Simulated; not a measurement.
# LiTiTe2 (P-3m1): Hubbard U and Hund's J by constrained RPA

How strongly is the local Coulomb interaction screened in LiTiTe2 (P-3m1)?

Main program and level: unnamed code; non-magnetic LDA, then constrained RPA, plane waves, PAW.

**1. Set-up**

The structure is trigonal, space group P-3m1 (No. 164). Conventional cell: a = 4.002 Å, b = 4.002 Å, c = 6.879 Å, α = 90.00°, β = 90.00°, γ = 120.00°. Li has 6 Te at 2.93 Å nearest. Nearest to Ti lie 6 Te at 2.83 Å. Te has 3 Ti at 2.83 Å and 3 Li at 2.93 Å nearest. Farther neighbours and most contacts between anions are not listed.

The cell and positions are those that the Materials Project relaxed with its own functionals (PBE, PBE+U or r2SCAN), kept fixed. At the settings of the band run the largest force is still 0.26 eV/Å. Spin-orbit coupling is left out unless a step names it. The default PAW set here is soft_2. Its files were made with PBE.

**2. LDA bands and orbital weights**

This step: DFT, LDA, plane waves, PAW.

input.yaml

```yaml
crystal:
  lattice:
    - [2.82994423, -2.82994426, 1.0e-08]
    - [-2.82994423, 1.0e-08, -2.82994426]
    - [3.97133157, 3.97133151, -3.97133151]
  atoms:
    - { symbol: Li, position: [0.0, 0.0, 0.5] }
    - { symbol: Ti, position: [0.0, 0.0, 0.0] }
    - { symbol: Te, position: [0.33333333, 0.66666667, 0.23863635] }
    - { symbol: Te, position: [0.66666667, 0.33333333, 0.76136365] }
kpoints:
  mp_grid: { grid: [6, 6, 4] }
  band_path:
    path:
      - [[0.0, 0.0, 0.0], [0.5, 0.0, 0.0], [0.33333333, 0.33333333, 0.0], [0.0, 0.0, 0.0], [0.0, 0.0, 0.5], [0.5, 0.0, 0.5], [0.33333333, 0.33333333, 0.5], [0.0, 0.0, 0.5]]
      - [[0.5, 0.0, 0.5], [0.5, 0.0, 0.0]]
      - [[0.33333333, 0.33333333, 0.5], [0.33333333, 0.33333333, 0.0]]
    npoints: 10
hamiltonian:
  xc: lda
scf:
  occupations: { method: gaussian, width: 0.08 }
  n_extra_bands: 19
  max_iter: 150
output:
  eigenvalues: true
  forces: true
  stress: true
  fatbands: true
  write_density: true
  write_potential: true
  elf: true
  volumetric_format: npy
```

Launch:

```console
$ dft run input.yaml --threads 4 --pin off --max-ram 9216MiB --backend cpu --events-out ev --progress --plain --runs-dir out
```

Numbers of over 12 decimals in the logs are rounded to 6 here.

Output:

```text
scf.n_extra_bands = 19 over 24 filled bands (N_el = 47.0): the run solves 43 bands
Engine: dft, aarch64-unknown-linux-gnu
Pseudopotentials: kind: paw
Pseudopotential: Li, paw, valence charge 3, recommended cutoff 420 eV (normal), Li.paw
Pseudopotential: Ti, paw, valence charge 12, recommended cutoff 420 eV (normal), Ti.paw
Pseudopotential: Te, paw, valence charge 16, recommended cutoff 420 eV (normal), Te.paw
Functional definition: SPW92
  exchange = slater_x
  correlation = pw_c
Crystal: 4 atoms, lattice volume = 95.414 Å³
Basis set: ecut = 420 eV, 1883 PW (Γ)
Bands: 43, of which v1, the nominal top of the filled ones, is band 24 counted from 1 (23 counted from 0)
Symmetry: 12 space group operations
Space group: P-3m1 (ITA 164), of the structure as read, at distance tolerance 4.6e-5 Å
k-points: 24 of 144
Non-local potential: Li, projectors of the file, l = 0: 3, l = 1: 2, l = 2: 1
Non-local potential: Ti, projectors of the file, l = 0: 3, l = 1: 2, l = 2: 3, l = 3: 1
Non-local potential: Te, projectors of the file, l = 0: 2, l = 1: 2, l = 2: 2, l = 3: 2
PAW form: soft (Blöchl's): semilocal exchange-correlation on the pseudo side does not see the compensation charge
PAW frozen core: Ti, regenerated for the run's functional, and the local potential with it (the file was generated under x = pbe(κ = 0.804, μ = 0.219515), c = pbe(β = 0.066725))
PAW frozen core: Te, regenerated for the run's functional, and the local potential with it (the file was generated under x = pbe(κ = 0.804, μ = 0.219515), c = pbe(β = 0.066725))
PAW one-centre angular grid: Li, 110 points (default); XC on 64 Gauss nodes
PAW one-centre angular grid: Ti, 590 points (default); XC on 64 Gauss nodes
PAW one-centre angular grid: Te, 590 points (default); XC on 64 Gauss nodes
Initial density: superposition of atomic densities (neutral atoms: chi_scale 0, normalization atom), corrected by the library's trained network
Initial wavefunctions: pseudopotential atomic-orbital guess
Functional: x = slater, c = lda
SCF iter   1: F=—  HF=-16309.654786 eV  |F-HF|=—  |Δ(HF+E_count)|=         —  Δρ=5.38e-3  dr2=1.10e-2  ethr=1.77e-3  ⟨swp⟩=6.0  Hψ=5040  notcnv=0  defer=168
preconditioner: auto → Kerker (q_TF=auto, 2.425 Å⁻¹)  [metal: Δε(μ)=0.010 eV  Ē_g=11.857 eV  σ=0.080 eV  W_gap=0.07  n_scr=22 (ndim 8)  ℏωp=15.7 eV  f_vac=0.001  D(μ)=5.88/eV (n_scr^D=66)]
SCF iter   2: F=—  HF=-16309.648472 eV  |F-HF|=—  |Δ(HF+E_count)|=   6.31e-3  Δρ=2.77e-3  dr2=3.33e-3  ethr=2.34e-5  ⟨swp⟩=2.4  Hψ=1818  notcnv=0  defer=199
SCF iter   3: F=—  HF=-16309.647204 eV  |F-HF|=—  |Δ(HF+E_count)|=   1.27e-3  Δρ=4.99e-4  dr2=2.75e-4  ethr=7.08e-6  ⟨swp⟩=2.2  Hψ=1252  notcnv=0  defer=199
SCF iter   4: F=—  HF=-16309.647161 eV  |F-HF|=—  |Δ(HF+E_count)|=   4.25e-5  Δρ=8.45e-5  dr2=2.42e-5  ethr=5.84e-7  ⟨swp⟩=2.0  Hψ=841  notcnv=0  defer=199
SCF iter   5: F=—  HF=-16309.647151 eV  |F-HF|=—  |Δ(HF+E_count)|=   9.82e-6  Δρ=2.38e-5  dr2=1.73e-6  ethr=5.15e-8  ⟨swp⟩=2.3  Hψ=1017  notcnv=0  defer=199
SCF iter   6: F=—  HF=-16309.647151 eV  |F-HF|=—  |Δ(HF+E_count)|=   1.85e-7  Δρ=9.13e-6  dr2=2.31e-7  ethr=3.67e-9  ⟨swp⟩=2.0  Hψ=908  notcnv=0  defer=199
SCF iter   7: F=-16309.647151 eV  HF=-16309.647151 eV  |F-HF|=1.73e-8  |Δ(HF+E_count)|=   4.29e-8  Δρ=2.89e-6  dr2=2.63e-8  ethr=2.13e-10  ⟨swp⟩=17.1  Hψ=7822  notcnv=0
SCF 1 converged in 7 iterations: F = -16309.647151 eV  dr2 = 2.63e-8
  greatest PAW one-centre occupation: 1.000 electrons in one spin orbital (limit 2), on the Li atom at site 0 (counted from 0), in its partial waves of l = 0
NSCF: frozen V_eff on 93 k-points
SCF converged after 7 iterations
Free energy (F): -16309.647151 eV
Harris-Foulkes:  -16309.647151 eV  (|F-HF|=1.73e-8)
Internal energy: -16309.628171 eV  (E = F + TS)
E sigma→0 (E₀):  -16309.637661 eV
Entropy (-TS):   -0.018981 eV (-4.745 meV/atom)
Fermi energy:    9.121270 eV
--- Per-component energies (eV) ---
  E_band       = -795.199416
  E_kinetic    = 656.324726
  E_local      = -3867.862891  (includes V_loc(G=0)·N_el)
  E_nonlocal   = -628.821209
  E_hartree    = 2170.337921
  E_xc         = -354.989046
  E_vxc        = -345.300176  (∫ρ·V_xc dr)
  E_paw        = -10038.836803  (= ΣΔE_a)
  E_vpaw       = -950.212421  (= ΣTr[D̂ρ^β])
  E_aug_tail   = -0.000203  (compensation charges beyond the density's cutoff)
  E_ewald      = -4247.463938
  E_core_change = 1.683273  (= ΣΔE_core)
  E_smearing   = -0.018981  (= −TS)
  E_closure    = 0.000000  (closes the sum)
  Σ components = -16309.647151   (vs F -16309.647151, Δ=0.00e0)
--- Forces (eV/Å), atoms counted from 1 ---
  atom   1  Li     0.00000000     0.00000000     0.00000000
  atom   2  Ti     0.00000000    -0.00000000    -0.00000000
  atom   3  Te    -0.14780024    -0.14780024     0.14780024
  atom   4  Te     0.14780024     0.14780024    -0.14780024
  max |Σ_I F_I| component: 5.55e-17 eV/Å
--- Stress (GPa, compression-positive) ---
       -4.975357       0.427785      -0.427785
        0.427785      -4.975357      -0.427785
       -0.427785      -0.427785      -4.975357
  P = ⅓ Tr σ = -4.9754 GPa (-49.754 kbar)
--- Band table (eV; the first three rows and the last of 24) ---
  k-point 0: bands = [... 20 lower, 8.3755, 8.8497, 8.8497, 9.1450, 9.1450, 9.2003, 11.3601, 11.3601, ... 15 higher]
  k-point 1: bands = [... 20 lower, 7.2901, 8.8017, 8.8017, 9.1365, 9.1365, 9.5076, 11.4387, 11.4387, ... 15 higher]
  k-point 2: bands = [... 20 lower, 6.8220, 8.7581, 8.7581, 9.1232, 9.1232, 9.5859, 11.5235, 11.5235, ... 15 higher]
  k-point 23: bands = [... 20 lower, 5.5922, 6.8292, 6.8292, 9.4701, 9.5925, 9.5925, 11.1818, 11.1818, ... 15 higher]
```

Run time: 5.2 s. Hardware: 4 threads of Arm Neoverse V1, shared host; peak memory 0.51 GiB; 20 s of CPU time.

Numbers from this step:

- pressure: -4.975 GPa

Electronic bands along the path, in eV, zero at the Fermi level:

| point | band 20 | band 21 | band 22 | band 23 | band 24 | band 25 | band 26 | band 27 |
| --- | --- | --- | --- | --- | --- | --- | --- | --- |
| Γ | -2.33 | -0.75 | -0.27 | -0.27 | 0.02 | 0.02 | 0.08 | 2.24 |
| halfway | -3.02 | -2.32 | -1.47 | -1.33 | -0.17 | 0.56 | 0.63 | 1.82 |
| M | -3.36 | -2.87 | -2.31 | -2.09 | -0.31 | 0.58 | 0.79 | 1.74 |
| halfway | -3.30 | -3.13 | -2.82 | -2.66 | 0.23 | 0.60 | 0.75 | 1.57 |
| K | -3.93 | -3.19 | -2.99 | -2.99 | 0.35 | 0.77 | 0.77 | 1.31 |
| halfway | -3.37 | -2.58 | -2.09 | -1.42 | 0.02 | 0.66 | 0.73 | 1.45 |
| Γ | -2.33 | -0.75 | -0.27 | -0.27 | 0.02 | 0.02 | 0.08 | 2.24 |
| halfway | -2.32 | -1.83 | -0.32 | -0.32 | 0.02 | 0.02 | 0.39 | 2.32 |
| A | -2.30 | -2.30 | -0.36 | -0.36 | 0.00 | 0.00 | 0.46 | 2.40 |
| halfway | -2.90 | -2.34 | -2.06 | -1.42 | -0.17 | 0.68 | 0.90 | 1.47 |
| L | -2.97 | -2.58 | -1.92 | -1.67 | -0.56 | 0.57 | 0.78 | 1.73 |
| halfway | -3.32 | -3.01 | -2.31 | -2.09 | -0.10 | 0.61 | 0.68 | 1.58 |
| H | -4.36 | -3.53 | -2.29 | -2.29 | 0.35 | 0.47 | 0.47 | 2.06 |
| halfway | -2.95 | -2.46 | -2.17 | -1.99 | 0.19 | 0.39 | 0.92 | 1.50 |
| A | -2.30 | -2.30 | -0.36 | -0.36 | 0.00 | 0.00 | 0.46 | 2.40 |
| jump to L | -2.97 | -2.58 | -1.92 | -1.67 | -0.56 | 0.57 | 0.78 | 1.73 |
| halfway | -3.16 | -2.49 | -2.40 | -1.84 | -0.39 | 0.58 | 0.79 | 2.04 |
| M | -3.36 | -2.87 | -2.31 | -2.09 | -0.31 | 0.58 | 0.79 | 1.74 |
| jump to H | -4.36 | -3.53 | -2.29 | -2.29 | 0.35 | 0.47 | 0.47 | 2.06 |
| halfway | -4.19 | -3.35 | -2.60 | -2.60 | 0.35 | 0.60 | 0.60 | 1.64 |
| K | -3.93 | -3.19 | -2.99 | -2.99 | 0.35 | 0.77 | 0.77 | 1.31 |

Of the projections kept (Ti 3d, Te 5p), the largest for each band there; the rest of the weight can lie on other orbitals:

```csv
point,band 20,band 21,band 22,band 23,band 24,band 25,band 26,band 27
Γ,Te 5p 0.51,Te 5p 0.98,Te 5p 0.97,Te 5p 0.97,Ti 3d 0.98,Ti 3d 0.98,Ti 3d 0.88,Ti 3d 0.49
M,Te 5p 0.97,Te 5p 0.60,Te 5p 0.56,Te 5p 0.97,Ti 3d 0.82,Ti 3d 1.00,Ti 3d 0.91,Ti 3d 0.54
K,Te 5p 0.81,Te 5p 0.95,Te 5p 0.82,Te 5p 0.82,Ti 3d 0.90,Ti 3d 0.85,Ti 3d 0.85,Ti 3d 0.72
Γ,Te 5p 0.51,Te 5p 0.98,Te 5p 0.97,Te 5p 0.97,Ti 3d 0.98,Ti 3d 0.98,Ti 3d 0.88,Ti 3d 0.49
A,Ti 3d 0.50,Ti 3d 0.50,Te 5p 0.99,Te 5p 0.99,Ti 3d 0.97,Ti 3d 0.97,Ti 3d 0.78,Ti 3d 0.48
L,Te 5p 0.68,Te 5p 0.63,Te 5p 0.96,Te 5p 0.97,Ti 3d 0.86,Ti 3d 0.99,Ti 3d 0.93,Ti 3d 0.60
```

Valence density in the ac plane at fractional y = 0.000, with atoms of Li and Ti within 0.2 Å of it. It is the smooth field of the valence electrons, not physical close to the nuclei.

Ten steps, logarithmic in the rise over the least value, from '_' (0.05 × 1e0 e/Å³) to '@' (9.85 × 1e0 e/Å³), each cell a mean:
```
@@@@**--............::==%%@@
%%##++--............::--**%%
++==--::..::::::::::::::--==
::::....::::::::::::::..::::
........::::::--::::::......
____....::::----::::......__
______....::::::::::....____
______......::::::....______
________............________
--::______________________::
##**..__________________--**
@@##::__________________++%%
%%##::__________________==##
==--____________________..--
__________..........________
________....::::::....______
______....::::::::::....____
____....::::::--::::....____
........::::::--::::::......
........::::::::::::::......
==--::::::::::::::::::::----
##**==::............::--++##
@@%%**--............::==##@@
@@@@##==............::++%%@@
```
Columns run along a (4.0 Å), rows up along c (6.9 Å). Atoms in or near the plane, at fractional coordinates: Li at (0.00, 0.50), Ti at (0.00, 0.00).

Electrostatic potential energy in the ac plane at fractional y = 0.000, with atoms of Li and Ti within 0.2 Å of it. With pseudopotentials it is smooth inside the atoms' cores, unlike the true potential.

Ten even steps from '_' (-30 eV) to '@' (12 eV), each cell a mean:
```
____::++%%@@@@@@@@@@##==____
__..--##%%@@@@@@@@@@%%**::..
==++##%%@@@@@@@@@@@@@@%%**==
##%%%%@@@@@@%%%%@@@@@@@@%%%%
@@@@@@@@@@%%%%%%%%@@@@@@@@@@
@@@@@@@@@@%%%%##%%%%@@@@@@@@
@@@@@@@@@@@@%%%%%%@@@@@@@@@@
@@@@@@@@@@@@@@%%@@@@@@@@@@@@
%%@@@@@@@@@@@@@@@@@@@@@@@@%%
++**%%@@@@@@@@@@@@@@@@@@%%**
::--##%%@@@@@@@@@@@@@@%%++--
__..**%%@@@@@@@@@@@@@@%%==..
..::**%%@@@@@@@@@@@@@@%%++::
==**%%@@@@@@@@@@@@@@@@@@##++
%%%%@@@@@@@@@@@@@@@@@@@@%%%%
@@@@@@@@@@@@@@@@@@@@@@@@@@@@
@@@@@@@@@@@@%%%%%%@@@@@@@@@@
@@@@@@@@@@%%%%##%%%%@@@@@@@@
@@@@@@@@@@%%%%##%%@@@@@@@@@@
%%%%@@@@@@@@%%%%%%@@@@@@%%%%
++**##%%@@@@@@@@@@@@@@%%##++
..::++##@@@@@@@@@@@@%%##--::
____::++%%@@@@@@@@@@##==..__
____..++%%@@@@@@@@@@##--____
```
Columns run along a (4.0 Å; values clipped at the 3rd and 97th percentile), rows up along c (6.9 Å). Atoms in or near the plane, at fractional coordinates: Li at (0.00, 0.50), Ti at (0.00, 0.00).

**3. Constrained RPA: Ti t2g, bands v1 to c2, 6×6×4 mesh, medium accuracy**

Constrained RPA screens the interaction with every transition except those inside the target bands, which a later many-body model would treat itself.

This step: constrained RPA on LDA, plane waves, PAW.

input.yaml, the sections that differ from step 2:

```yaml
kpoints:
  mp_grid: { grid: [6, 6, 4] }
output:
  crpa:
    kmesh: [6, 6, 4]
    target_bands: [v1, c2]
    projections: [{ species: Ti, l: d, shell: 3, orbitals: [dxz, dyz, dxy] }]
  local_orbitals:
    kmesh: [6, 6, 4]
    orbitals: [{ species: Ti, l: d, shell: 3, orbitals: [dxz, dyz, dxy] }]
    window: { bands: [v1, c2] }
    seedname: lo
# crystal, hamiltonian, scf: as in step 2
```

Output:

```text
[...]
Crystal: 4 atoms, lattice volume = 95.414 Å³
Basis set: ecut = 420 eV, 1883 PW (Γ)
Bands: 43, of which v1, the nominal top of the filled ones, is band 24 counted from 1 (23 counted from 0)
Symmetry: 12 space group operations
[...]
k-points: 24 of 144
[...]
SCF iter   1: F=—  HF=-16309.654787 eV  |F-HF|=—  |Δ(HF+E_count)|=         —  Δρ=5.38e-3  dr2=1.10e-2  ethr=1.77e-3  ⟨swp⟩=6.0  Hψ=5040  notcnv=0  defer=168
[...]
SCF iter   7: F=-16309.647151 eV  HF=-16309.647151 eV  |F-HF|=1.78e-8  |Δ(HF+E_count)|=   4.31e-8  Δρ=2.90e-6  dr2=2.69e-8  ethr=2.13e-10  ⟨swp⟩=11.2  Hψ=5356  notcnv=0
SCF 1 converged in 7 iterations: F = -16309.647151 eV  dr2 = 2.69e-8
[...]
NSCF: frozen V_eff on 27 k-points
[...]
cRPA screening: q 1/144
cRPA screening: q 2/144
cRPA screening: q 4/144 (q-point 3)
cRPA screening: q 5/144
cRPA screening: q 11/144 (q-point 6)
cRPA screening: q 17/144 (q-point 7)
cRPA screening: q 23/144 (q-point 8)
cRPA screening: q 29/144 (q-point 9)
cRPA screening: q 35/144 (q-point 10)
cRPA screening: q 41/144 (q-point 11)
cRPA screening: q 47/144 (q-point 12)
cRPA screening: q 53/144 (q-point 13)
cRPA screening: q 56/144 (q-point 14)
cRPA screening: q 62/144 (q-point 15)
cRPA screening: q 65/144 (q-point 29)
cRPA screening: q 71/144 (q-point 30)
cRPA screening: q 83/144 (q-point 31)
cRPA screening: q 89/144 (q-point 33)
cRPA screening: q 101/144 (q-point 34)
cRPA screening: q 113/144 (q-point 35)
cRPA screening: q 125/144 (q-point 36)
cRPA screening: q 137/144 (q-point 57)
cRPA screening: q 139/144 (q-point 58)
cRPA screening: q 143/144 (q-point 59)
SCF converged after 7 iterations
Free energy (F): -16309.647151 eV
[...]
Internal energy: -16309.628171 eV  (E = F + TS)
E sigma→0 (E₀):  -16309.637661 eV
Entropy (-TS):   -0.018981 eV (-4.745 meV/atom)
Fermi energy:    9.121270 eV
[...]
--- Band table (eV; the first three rows and the last of 24) ---
  k-point 0: bands = [... 20 lower, 8.3755, 8.8497, 8.8497, 9.1450, 9.1450, 9.2003, 11.3601, 11.3601, ... 15 higher]
  k-point 1: bands = [... 20 lower, 7.2901, 8.8017, 8.8017, 9.1365, 9.1365, 9.5076, 11.4387, 11.4387, ... 15 higher]
  k-point 2: bands = [... 20 lower, 6.8220, 8.7581, 8.7581, 9.1232, 9.1232, 9.5859, 11.5235, 11.5235, ... 15 higher]
  k-point 23: bands = [... 20 lower, 5.5922, 6.8292, 6.8292, 9.4701, 9.5925, 9.5925, 11.1818, 11.1818, ... 15 higher]
--- cRPA (band scheme, projected local orbitals): target bands 24..26 (1-based), 3 Wannier function(s), 6×6×4 mesh, 52 bands' worth read of 57 solved, ecut_chi 136.0 eV, v(q+G=0) probe_charge, pair densities all_electron ---
  bands read: the sum over 52 bands ends inside a degenerate multiplet in 1 slot, whose members it reads at an even weight; the widest, k=0: bands 52 to 53 (counted from 1) at 1/2 each
  χ-basis size per q: N_G = 336..360
  window electrons = 1.0000, filled by tetrahedron_uncorrected; constrained ε̄⁻¹(q = 0, 0) head = 0.038688; min gauge Gram eig = 0.6474
  Kanamori averages over each shell's own Wannier functions (sites counted from 0, functions from 1):
    Site 1, 3D, 3 of 5 d orbitals (Wannier functions 1, 2, 3; wannier90's mr 2, 3, 5):
      screened: U = 1.5112 eV, U' = 0.9138 eV, J = 0.2887 eV
      screened, to within: U = 2.5e-3 eV, U' = 2.5e-3 eV, J = 5.5e-4 eV
      bare: V = 12.2081 eV, V' = 11.3480 eV, J = 0.4094 eV
  Hermiticity witness max|P − P†| over intra, direct and exchange elements: 7.11e-15 eV (screened), 5.45e-25 eV (bare)
  Reality witness max|Im| over intra, direct and exchange elements: 9.18e-22 eV (screened), 1.53e-19 eV (bare)
```

Elapsed: 4.2 min, on 4 threads; peak memory 0.86 GiB; 17 min of CPU time.

Numbers from this step:

```yaml
u: 1.511 eV
u_prime_inter_orbital: 0.9138 eV
j: 0.2887 eV
bare_v: 12.21 eV
bare_j: 0.4094 eV
stated_bound_on_u: 0.002426 eV
u_over_bare_v: 0.1238
electrons_in_the_window: 1.000
head_of_the_constrained_inverse_dielectric_matrix: 0.03869
least_eigenvalue_of_the_projection_s_overlap: 0.6474
target_functions: 3
bands_in_the_sums: 52
r_m_s_miss_of_the_model_bands: 0.03322 eV
width_of_the_target_bands: 1.594 eV
weight_of_the_projected_orbitals_in_the_window: 0.8724
```

On the Ti t2g shell, screening brings the on-site interaction from 12.2 eV down to U = 1.51 eV.

Kanamori averages over each shell's functions. Crpa shells, by row:

```csv
site,element,shell,orbitals,U (eV),U' (eV),J (eV),bare V (eV),bare V' (eV),bare J (eV),bound on U (eV)
2,Ti,3D,3,1.511,0.9138,0.2887,12.21,11.35,0.4094,0.002426
```

Density-density elements U_iijj, eV. U matrix, by row:

```
orbital  Ti2 dxz  Ti2 dyz  Ti2 dxy
Ti2 dxz    1.511    0.914    0.914
Ti2 dyz    0.914    1.511    0.914
Ti2 dxy    0.914    0.914    1.511
```

Exchange elements U_ijji, eV. J matrix, by row:

```csv
orbital,Ti2 dxz,Ti2 dyz,Ti2 dxy
Ti2 dxz,-,0.289,0.289
Ti2 dyz,0.289,-,0.289
Ti2 dxy,0.289,0.289,-
```

Projected local orbitals of the target window. The electronic bands at the labelled points (eV, zero at the Fermi level; # counts the bands kept):

```
    point     #1    #2    #3
        Γ   0.02  0.02  0.08
  halfway  -0.17  0.61  0.69
        M  -0.31  0.58  0.79
  halfway   0.24  0.58  0.76
        K   0.35  0.77  0.77
  halfway   0.02  0.66  0.73
        Γ   0.02  0.02  0.08
  halfway   0.02  0.02  0.39
        A   0.00  0.00  0.46
  halfway  -0.18  0.70  1.01
        L  -0.56  0.57  0.78
  halfway  -0.09  0.60  0.68
        H   0.35  0.47  0.47
  halfway   0.19  0.39  0.92
        A   0.00  0.00  0.46
jump to L  -0.56  0.57  0.78
  halfway  -0.39  0.58  0.79
        M  -0.31  0.58  0.79
jump to H   0.35  0.47  0.47
  halfway   0.35  0.60  0.60
        K   0.35  0.77  0.77
```

The same for Kohn-Sham, solved directly:

| point | #1 | #2 | #3 |
| --- | --- | --- | --- |
| Γ | 0.02 | 0.02 | 0.08 |
| M | -0.31 | 0.58 | 0.79 |
| K | 0.35 | 0.77 | 0.77 |
| Γ | 0.02 | 0.02 | 0.08 |
| A | 0.00 | 0.00 | 0.46 |
| L | -0.56 | 0.57 | 0.78 |
| H | 0.35 | 0.47 | 0.47 |
| A | 0.00 | 0.00 | 0.46 |
| L | -0.56 | 0.57 | 0.78 |
| M | -0.31 | 0.58 | 0.79 |
| H | 0.35 | 0.47 | 0.47 |
| K | 0.35 | 0.77 | 0.77 |

The first set of electronic bands as a text plot (rows in eV):

```
    1.0 |                             *              **
    0.9 |                                           *
    0.9 |                            * *
    0.8 |      ***  * ***               *              * ****
    0.7 |    **   ** *   **              ****      *            *
    0.7 |           * *** **        * **     *   **            *
    0.6 |   **     *        *           *** **  *          **
    0.5 |   * *****                *       *  *          **   *
    0.5 |                  *      *  *         *        *    *
    0.4 |  *                 *   *              ** ***
    0.3 |           ****        *              ** *          ****
    0.3 | *        *        *       *            **   *
    0.2 |               *                     *    *****
    0.1 |*                   *
    0.1 |*               *  ****   **
    0.0 |**               **  ****** *                  *
   -0.1 |  *      *                   *      *
   -0.1 |   *
   -0.2 |    *
   -0.3 |     ** *                     *
   -0.3 |       *                           *              **
   -0.4 |                               *
   -0.5 |                                *                *
   -0.5 |                                 **             *
         Γ       M   K        Γ   A        L   H       A|L M|H  K
```

Onsite levels, by row:

```
orbital  level less Fermi level (eV)
Ti2 dxz                        0.425
Ti2 dyz                        0.425
Ti2 dxy                        0.425
```

Largest distinct elements between sites. Hoppings, by row:

```
   from       to      cell  distance (Å)   t (eV)
Ti2 dyz  Ti2 dyz     1 1 0         4.002  -0.1831
Ti2 dyz  Ti2 dyz   -2 -2 0         8.004  -0.0818
Ti2 dxy  Ti2 dxy     0 1 0         4.002   0.0724
Ti2 dyz  Ti2 dxy     0 1 0         4.002  -0.0531
Ti2 dxy  Ti2 dxy    1 1 -1         7.958  -0.0382
Ti2 dxy  Ti2 dxz    1 -1 0         6.932   0.0285
Ti2 dyz  Ti2 dyz     3 3 0         12.01  -0.0245
Ti2 dxy  Ti2 dxz    0 0 -1         6.879   0.0239
Ti2 dyz  Ti2 dxz     0 1 1         7.958  -0.0141
Ti2 dxz  Ti2 dxz  -1 -3 -1         12.63   0.0104
Ti2 dyz  Ti2 dyz   1 -1 -1         9.766   0.0098
Ti2 dxz  Ti2 dyz     2 2 1         10.55   0.0086
```

(Part 1 of 2 ends here.)

[Paths, hosts, dates, memory and timing lines, banners, echoed tables and standing remarks are left out of the program output.]

[Logs are printed without paths, hosts, clocks, repeated set-up lines and the standing remarks that a program may print on its own settings, such as how far it seeks lower states.]

[Runs of the session that timed out or met a known fault of the program may be left out.]

[Hosts, paths, dates, database ids (printed as entryN), source tags and the programs' standing remarks are cut or masked in the printed files.]
